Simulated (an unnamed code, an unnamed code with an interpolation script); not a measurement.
# LiTaO3 (R3c): what limits a Wannier interpolation of GW

Wanted: errors and cost of interpolated bands of LiTaO3 (R3c) under coarser or faulty settings.

Program: the unnamed code. Level of theory: maximally localised Wannier functions, LDA, plane waves, PAW; PAW set soft_1. Results are calculated unless marked as measured.

Report form: the programs' logs are mostly left out.

## 1. Starting point

It takes space group R3c (No. 161, trigonal). Conventional cell: a = 5.154 Å, b = 5.154 Å, c = 13.783 Å, α = 90.00°, β = 90.00°, γ = 120.00°. Nearest to Li lie 6 O at 2.04 to 2.31 Å. Ta has 6 O at 1.91 to 2.07 Å nearest. O has 2 Ta at 1.91 to 2.07 Å and 2 Li at 2.04 to 2.31 Å nearest. Farther neighbours and most contacts between anions are not listed.

The cell and positions come from the Crystallography Open Database and are kept as given unless a step says otherwise. Spin-orbit coupling is left out unless a step names it.

## 2. Wannier model on 8×8×8

Localised functions give a small Hamiltonian that interpolates between mesh points at no cost.

input.yaml

```yaml
crystal:
  lattice:
    - [2.577, 1.4878316437, 4.5943333333]
    - [-2.577, 1.4878316437, 4.5943333333]
    - [0.0, -2.9756632874, 4.5943333333]
  atoms:
    - { symbol: Li, position: [0.2808, 0.2808, 0.2808] }
    - { symbol: Li, position: [0.7808, 0.7808, 0.7808] }
    - { symbol: Ta, position: [0.0009, 0.0009, 0.0009] }
    - { symbol: Ta, position: [0.5009, 0.5009, 0.5009] }
    - { symbol: O, position: [0.11927, 0.3637, 0.72643] }
    - { symbol: O, position: [0.72643, 0.11927, 0.3637] }
    - { symbol: O, position: [0.3637, 0.72643, 0.11927] }
    - { symbol: O, position: [0.22643, 0.8637, 0.61927] }
    - { symbol: O, position: [0.8637, 0.61927, 0.22643] }
    - { symbol: O, position: [0.61927, 0.22643, 0.8637] }
kpoints:
  mp_grid: { grid: [4, 4, 4] }
hamiltonian:
  xc: lda
  pseudopotentials: { kind: paw, paw: { folder: soft_1 }, xc_functional: pbe }
scf:
  occupations: { method: fixed }
  n_extra_bands: 56
output:
  wannier:
    kmesh: [8, 8, 8]
    projections: [{ species: O, l: p, shell: 2 }, { species: Ta, l: d, shell: 5 }]
    minimise: true
    write_hr: true
    seedname: w
    conv_tol: 1.0e-06
    max_iter: 20000
    stability_check: false
    disentanglement:
      window: [2.13, 18.88]
      frozen_window: [2.13, 14.02]
      conv_tol: 1.0e-08
```

On the command line:

```bash
$ dft run input.yaml --threads 3 --pin off --max-ram 92160MiB --backend cuda --events-out ev --progress --plain --runs-dir out --devices 1 --max-vram 13GiB
```

Elapsed: 7 min, on 1 × NVIDIA H100 80GB HBM3 (shared by 6 runs) with 3 threads of AMD EPYC 7R13 (Zen 3), shared host; peak memory 1.6 GiB; 7.5 min of CPU time.

This step gave:

- gauge-invariant spread: 39.31 Å²
- diagonal spread: 0.1077 Å²
- off-diagonal spread: 2.792 Å²
- total spread: 42.21 Å²
- least projectability: 0.1361
- localisation steps: 15847
- disentanglement steps: 274
- r.m.s. interpolation error: 1.27e-4 eV
- r.m.s. error near the gap: 1.01e-4 eV

Near the gap the model misses directly solved bands by 0.1 meV r.m.s. and by 1 meV at most in the window tested. This tests the starting bands, not the corrections carried with them.

## 3. Wannier model on 4×4×4

input.yaml, as its differences from that of step 2:

```diff
@@ -26,3 +26,3 @@
   wannier:
-    kmesh: [8, 8, 8]
+    kmesh: [4, 4, 4]
     projections: [{ species: O, l: p, shell: 2 }, { species: Ta, l: d, shell: 5 }]
```

Wall time 58 s (1 × NVIDIA H100 80GB HBM3 (shared by 6 runs) with 3 threads); peak memory 1 GiB; 73 s of CPU time.

Numbers from this step:

| Property | Result |
| --- | --- |
| gauge-invariant spread | 35.54 Å² |
| diagonal spread | 0.07714 Å² |
| off-diagonal spread | 2.879 Å² |
| total spread | 38.50 Å² |
| least projectability | 0.1637 |
| localisation steps | 8856 |
| disentanglement steps | 76 |
| r.m.s. interpolation error | 0.001738 eV |
| r.m.s. error near the gap | 0.001660 eV |

Near the gap the model misses directly solved bands by 1.7 meV r.m.s. and by 9 meV at most in the window tested. This tests the starting bands, not the corrections carried with them.

Frozen up to 6.79 eV; above it the model need not follow the bands. Electronic bands along the path, in eV, zero at the valence-band top; v1 is the highest filled band, c1 the lowest empty one:

```csv
point,v4,v3,v2,v1,c1,c2,c3,c4
Γ,-0.49,-0.38,-0.02,-0.02,3.79,3.79,4.14,5.88
halfway,-0.54,-0.54,-0.03,-0.03,4.41,4.41,4.45,5.97
T,-0.30,-0.30,-0.30,-0.30,5.16,5.16,5.46,5.46
halfway,-0.59,-0.58,-0.30,-0.30,4.75,4.75,5.34,5.34
H2,-0.69,-0.69,-0.32,-0.32,4.35,4.36,5.21,5.21
jump to H0,-0.69,-0.69,-0.32,-0.32,4.35,4.35,5.21,5.21
halfway,-0.48,-0.48,-0.22,-0.22,4.34,4.34,5.27,5.27
L,-0.36,-0.36,-0.25,-0.25,4.58,4.58,5.26,5.26
halfway,-0.42,-0.36,-0.19,-0.08,4.06,4.10,4.52,5.77
Γ,-0.49,-0.38,-0.02,-0.02,3.79,3.79,4.14,5.88
halfway,-0.46,-0.35,-0.29,-0.04,4.13,4.39,4.54,5.46
S0,-0.84,-0.53,-0.44,-0.15,3.99,4.51,5.19,5.25
jump to S2,-0.84,-0.53,-0.44,-0.15,3.99,4.51,5.19,5.25
halfway,-0.85,-0.65,-0.42,-0.21,3.87,4.51,5.16,5.21
F,-0.87,-0.59,-0.44,-0.27,3.85,4.50,5.11,5.18
halfway,-0.58,-0.41,-0.21,-0.11,3.87,4.51,4.70,5.31
Γ,-0.49,-0.38,-0.02,-0.02,3.79,3.79,4.14,5.88
```

The same for Kohn-Sham, solved directly:

```csv
point,v4,v3,v2,v1,c1,c2,c3,c4
Γ,-0.49,-0.38,-0.02,-0.02,3.79,3.79,4.14,5.88
T,-0.30,-0.30,-0.30,-0.30,5.16,5.16,5.46,5.46
H2,-0.69,-0.69,-0.32,-0.32,4.36,4.36,5.21,5.21
H0,-0.69,-0.69,-0.32,-0.32,4.36,4.36,5.21,5.21
L,-0.36,-0.36,-0.25,-0.25,4.58,4.58,5.26,5.26
Γ,-0.49,-0.38,-0.02,-0.02,3.79,3.79,4.14,5.88
S0,-0.84,-0.53,-0.44,-0.15,3.99,4.52,5.19,5.25
S2,-0.84,-0.53,-0.44,-0.15,3.99,4.52,5.19,5.25
F,-0.87,-0.59,-0.44,-0.27,3.85,4.50,5.11,5.18
Γ,-0.49,-0.38,-0.02,-0.02,3.79,3.79,4.14,5.88
```

## 4. A faulty Wannier input

input.yaml, as its differences from that of step 3:

```diff
@@ -35,4 +35,4 @@
     disentanglement:
-      window: [2.13, 18.88]
-      frozen_window: [2.13, 14.02]
+      window: [-5.11, 11.64]
+      frozen_window: [-5.11, 6.79]
       conv_tol: 1.0e-08
```

Wall time 10 s (1 × NVIDIA H100 80GB HBM3 (shared by 6 runs) with 3 threads); peak memory 0.98 GiB.

The self-consistent loop converged; the step after it was not made. The program's words: output.wannier: at mesh point 0 (counted from 0) output.wannier.disentanglement.window holds 21 states for 28 functions, beside 0 of inner shells that are left out. Raise the window's top, and output.wannier.disentanglement.top_band where it is typed. No Wannier file is written

The fault put into this input: windows typed from the Fermi level.

## 5. G0W0: 4×4×4 mesh, 440 empty bands, screening to 150 eV, PAW set soft_1 files

Now the one-shot GW correction: screening in the RPA, then the self-energy of the levels asked for.

This step: G0W0 on LDA, plane waves, PAW; PAW set soft_1.

input.yaml, the sections that differ from step 4:

```yaml
scf:
  occupations: { method: fixed }
gw:
  n_empty_bands: 440
  ecut_chi: 150.0
  qp_bands: [v18, c7]
  screening: { model: contour_deformation }
# crystal, kpoints, hamiltonian: as in step 4
# output: removed
```

Run time: 3.4 min. Hardware: 1 × NVIDIA H100 80GB HBM3 (shared by 6 runs) with 3 threads; peak memory 1.6 GiB.

The G0W0 gap on the mesh is 5.540 eV.

## 6. G0W0: 2×2×2 mesh, 440 empty bands, screening to 150 eV, PAW set soft_1 files

input.yaml, as its differences from that of step 5:

```diff
@@ -17,3 +17,3 @@
 kpoints:
-  mp_grid: { grid: [4, 4, 4] }
+  mp_grid: { grid: [2, 2, 2] }
 hamiltonian:
```

Elapsed: 18 s, on 1 × NVIDIA H100 80GB HBM3 (shared by 6 runs) with 3 threads; peak memory 1.2 GiB; 25 s of CPU time.

The G0W0 gap on the mesh is 5.503 eV.

## 7. G0W0: 4×4×4 mesh, 204 empty bands, screening to 90 eV, PAW set soft_1 files

input.yaml, as its differences from that of step 6:

```diff
@@ -17,3 +17,3 @@
 kpoints:
-  mp_grid: { grid: [2, 2, 2] }
+  mp_grid: { grid: [4, 4, 4] }
 hamiltonian:
@@ -24,4 +24,4 @@
 gw:
-  n_empty_bands: 440
-  ecut_chi: 150.0
+  n_empty_bands: 204
+  ecut_chi: 90
   qp_bands: [v18, c7]
```

Elapsed: 47 s, on 1 × NVIDIA H100 80GB HBM3 (shared by 6 runs) with 3 threads; peak memory 1.3 GiB.

The G0W0 gap on the mesh is 5.501 eV.

## 8. G0W0: 4×4×4 mesh, 440 empty bands, screening to 150 eV, plasmon pole, PAW set soft_1 files

input.yaml, as its differences from that of step 7:

```diff
@@ -24,5 +24,5 @@
 gw:
-  n_empty_bands: 204
-  ecut_chi: 90
+  n_empty_bands: 440
+  ecut_chi: 150.0
   qp_bands: [v18, c7]
-  screening: { model: contour_deformation }
+  screening: { model: godby_needs }
```

Run time: 2.7 min. Hardware: 1 × NVIDIA H100 80GB HBM3 (shared by 6 runs) with 3 threads; peak memory 3.4 GiB.

The G0W0 gap on the mesh is 5.536 eV.

## 9. Interpolated results

Times are wall times on 1 × NVIDIA H100 80GB HBM3 (shared by 6 runs) with 3 threads of AMD EPYC 7R13 (Zen 3), shared host, good to a factor of about two.

```csv
GW mesh,empty bands,cutoff (eV),frequency,gap on mesh (eV),gap over zone (eV),direct gap (eV),valence width (eV),GW time
4×4×4,440,150,contour deformation,5.540,5.504,5.540,5.003,3.4 min
2×2×2,440,150,contour deformation,5.503,5.481,5.531,5.017,18 s
4×4×4,204,90,contour deformation,5.501,5.465,5.501,5.046,47 s
4×4×4,440,150,plasmon pole,5.536,5.501,5.536,5.234,2.7 min
```

## 10. Summary of results

```json
{
 "4×4×4 mesh, 440 empty bands, screening to 150 eV, PAW set soft_1 files": "5.50 eV",
 "2×2×2 mesh, 440 empty bands, screening to 150 eV, PAW set soft_1 files": "5.48 eV",
 "4×4×4 mesh, 204 empty bands, screening to 90 eV, PAW set soft_1 files": "5.46 eV",
 "4×4×4 mesh, 440 empty bands, screening to 150 eV, plasmon pole, PAW set soft_1 files": "5.50 eV"
}
```

**Reading.** The largest change, −0.04 eV in the gap over the zone, comes with 4×4×4 mesh, 204 empty bands, screening to 90 eV, PAW set soft_1 files. The first run is a reference, not a converged one, and where a row moves several settings no single cause can be named. Rows on another GW mesh add that mesh's corrections to the bands of the one model. Coarser Wannier mesh (4×4×4): the miss near the gap goes from under 1 (the model on 8×8×8) to 2 meV and the total spread from 42.2 to 38.5 Å². With 2×2×2 mesh, 440 empty bands, screening to 150 eV, PAW set soft_1 files the gap over the zone moves by −0.02 eV and that on the mesh by −0.04 eV. With 4×4×4 mesh, 204 empty bands, screening to 90 eV, PAW set soft_1 files the gap over the zone moves by −0.04 eV and that on the mesh by −0.04 eV. With 4×4×4 mesh, 440 empty bands, screening to 150 eV, plasmon pole, PAW set soft_1 files the gap over the zone moves by −0.003 eV and that on the mesh by −0.004 eV. Gaps over the zone and on the mesh differ where an edge lies off the mesh, or where a GW run starts from another density: the starting gap over the zone is 3.780 eV, on the GW meshes it is 3.807 eV and 3.778 eV. The many-body steps are scalar-relativistic: spin-orbit coupling is not in them.

[Paths, hosts, dates, memory and timing lines, banners, echoed tables and standing remarks are left out of the program output.]

[Logs are printed without paths, hosts, clocks, repeated set-up lines and the standing remarks that a program may print on its own settings, such as how far it seeks lower states.]

[Runs of the session that timed out or met a known fault of the program may be left out.]

[Hosts, paths, dates, database ids (printed as entryN), source tags and the programs' standing remarks are cut or masked in the printed files.]
